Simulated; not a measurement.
# SiC (Moissanite, P6_3mc): gap on mesh against volume, fitted and tested on a withheld row

System: SiC (Moissanite, P6_3mc), 2 C and 2 Si in the cell. From the study “SiC (Moissanite, P6_3mc): zone-centre modes under pressure”.

Method: DFT PBE, scalar-relativistic, plane waves, PAW; PAW set soft_1. Settings shared by all rows: cutoff 420 eV. Only the zone centre was solved, so an instability at another wavevector cannot show here.

Each row is one cell with its response, relaxed at fixed volume as far as symmetry leaves anything free; energies are extrapolated to zero smearing, and E0 is that at rest; the axis is the Cartesian z axis of the cell; shape and atoms are relaxed in each cell where symmetry leaves them free.

The table, with one value held back:

```tsv
volume (Å³/atom)	gap on mesh (eV)
9.4523	2.1159
9.6623	2.1566
9.8724	?
10.082	2.2347
10.292	2.2716
10.397	2.2897
10.503	2.3078
10.713	2.3423
10.923	2.3758
11.133	2.4083
```

Q: Choose a law, fit it, and give the withheld gap on mesh (volume = 9.8724 Å³/atom).

**Law.** While the same band edges bound the gap, it moves smoothly with the deformation; a parabola in u = ln(V/10.397) holds the slope and its change. In symbols, E_g = c0 + c1 u + c2 u², with gap on mesh in eV.

**Fit.** Least squares on 9 rows gives c0 = 2.28972, c1 = 1.77254 and c2 = -0.562304.

```tsv
volume (Å³/atom)	u	computed	fit	computed − fit
9.4523	-0.095259	2.1159	2.11577	0.00013
9.6623	-0.073286	2.1566	2.15680	-0.00020
10.082	-0.030766	2.2347	2.23465	0.00005
10.292	-0.01015	2.2716	2.27167	-0.00007
10.397	0	2.2897	2.28972	-0.00002
10.503	0.010144	2.3078	2.30764	0.00016
10.713	0.029941	2.3423	2.34229	0.00001
10.923	0.049353	2.3758	2.37583	-0.00003
11.133	0.068396	2.4083	2.40832	-0.00002
```

The slope at u = 0 is 1.77 eV per unit of ln V, the volume deformation potential of the gap.

**Prediction.** At volume = 9.8724 Å³/atom, u = -0.051774, so the law predicts 2.19644 eV. The computed value is 2.1962 eV, 0.00024 below the prediction (under 0.1 % of it). The row lies between fitted rows, so this is an interpolation. The miss is 2.4 times the rms residual of the fit, 0.00010.

Wall times in the study that this comes from, which may hold more runs than are used here (PBE, SiC, 4 atoms, cutoff 420 eV), all on 4 threads of Intel Xeon Platinum 8259CL at 2.50GHz (Skylake/Cascade Lake), shared host:

| run | k-mesh | runs | wall time |
| --- | --- | --- | --- |
| cell relaxation | 9×9×4 | 1 | 4.8 s |
| cell relaxation | 12×12×6 | 11 | 5 to 9.3 s each |
| DFPT phonons and Raman tensors | 12×12×6 | 1 | 2.9 min |
| DFPT phonons | 12×12×6 | 9 | 36 to 47 s each |

[Logs are printed without paths, hosts, clocks, repeated set-up lines and the standing remarks that a program may print on its own settings, such as how far it seeks lower states.]

[Hosts, paths, dates, database ids (printed as entryN), source tags and the programs' standing remarks are cut or masked in the printed files.]
